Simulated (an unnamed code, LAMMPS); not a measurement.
# Gap against volume in glassy 31SiO2-45B2O3-12K2O-12CaO (mol %) (193 atoms)

Density of this cell: 2.34 g/cm³. The cell holds 193 atoms: 16 Si, 46 B, 12 K, 6 Ca and 113 O. Cell: a = 13.679 Å, b = 13.176 Å, c = 13.634 Å, α = 89.9°, β = 92.3°, γ = 91.0°. The starting structure: 193 atoms (16 Si, 46 B, 12 K, 6 Ca, 113 O) placed at random at 2.23 g/cm³, melted at 3000 K for 20 ps at fixed volume with the Buckingham and Coulomb pair potential of Guillot and Sator (Geochim. Cosmochim. Acta 71, 1249 (2007)) with the boron terms of Wang et al. (J. Non-Cryst. Solids 498, 294 (2018)). Quenched from 3000 K to 300 K at 500 K/ps and fixed volume, held 10 ps at zero pressure.

Calculated with the unnamed code: Kohn-Sham DFT, PBE, PAW (set soft_2), plane waves; cutoff 420 eV, Γ point, fixed occupations. The relaxed cell was scaled evenly and the atoms were relaxed at each volume. The gap is that between the highest filled and the lowest empty Kohn-Sham level on the run's k-points.

| volume (Å³/atom) | gap (eV) |
| --- | --- |
| 11.449 | 3.874 |
| 11.958 | ? |
| 12.340 | 3.624 |
| 12.721 | 3.552 |
| 13.103 | 3.480 |
| 13.485 | 3.533 |

**Question.** Fit a straight line in ln V to the rows given and interpolate to the withheld row.

Worked fit:

A volume deformation potential makes the spacing linear in u = ln(V/V0), with V0 = 12.721 Å³ the relaxed volume; v is the spacing.

| u = ln(V/V0) | v (eV) |
| --- | --- |
| -0.105361 | 3.8739 |
| -0.0304589 | 3.6244 |
| 0 | 3.5517 |
| 0.0295584 | 3.4797 |
| 0.0582690 | 3.5334 |

With n = 5: mean u = -0.00959845, mean v = 3.61262, Σ(u − ū)² = 0.015837, Σ(u − ū)(v − v̄) = -0.036432. Slope b = -0.036432 / 0.015837 = -2.3005; intercept a = v̄ − b ū = 3.5905.

At the withheld volume u = -0.06188, and v = a + b u.

Prediction at 11.958: 3.733 eV. The run gave 3.661 eV, so the fit is high by 0.072 eV (2.0 % of the value).

The rows follow a line only loosely (correlation 0.91 in size over all rows, under the 0.97 asked here), so the slope of -2.30 eV is a mean trend and no deformation potential. Among the rows given, the largest miss of the fit is at 13.485, by 0.077 eV (20 % of the range of the table).

Limits: The table spans 16 % in volume, wide for a linear law. Semilocal functionals tend to put gaps under measured ones. Only the Γ point is sampled. Atoms move by up to 1.7 Å in these relaxations, so the structure changes along the series. Defect or tail levels can set the spacing of a disordered cell.

Measured cost of this study's runs, whether or not they are used above (unnamed code, PBE, K12Ca6Si16B46O113, 193 atoms, k-mesh 1×1×1, cutoff 420 eV), all on 4 threads of Intel Xeon 6975P-C (Granite Rapids), shared host:

| run | runs | wall time |
| --- | --- | --- |
| SCF and DOS | 1 | 41 s |
| relaxation of atoms | 5 | 5.2 to 22 min each |

[Hosts, paths, dates, database ids (printed as entryN), source tags and the programs' standing remarks are cut or masked in the printed files.]
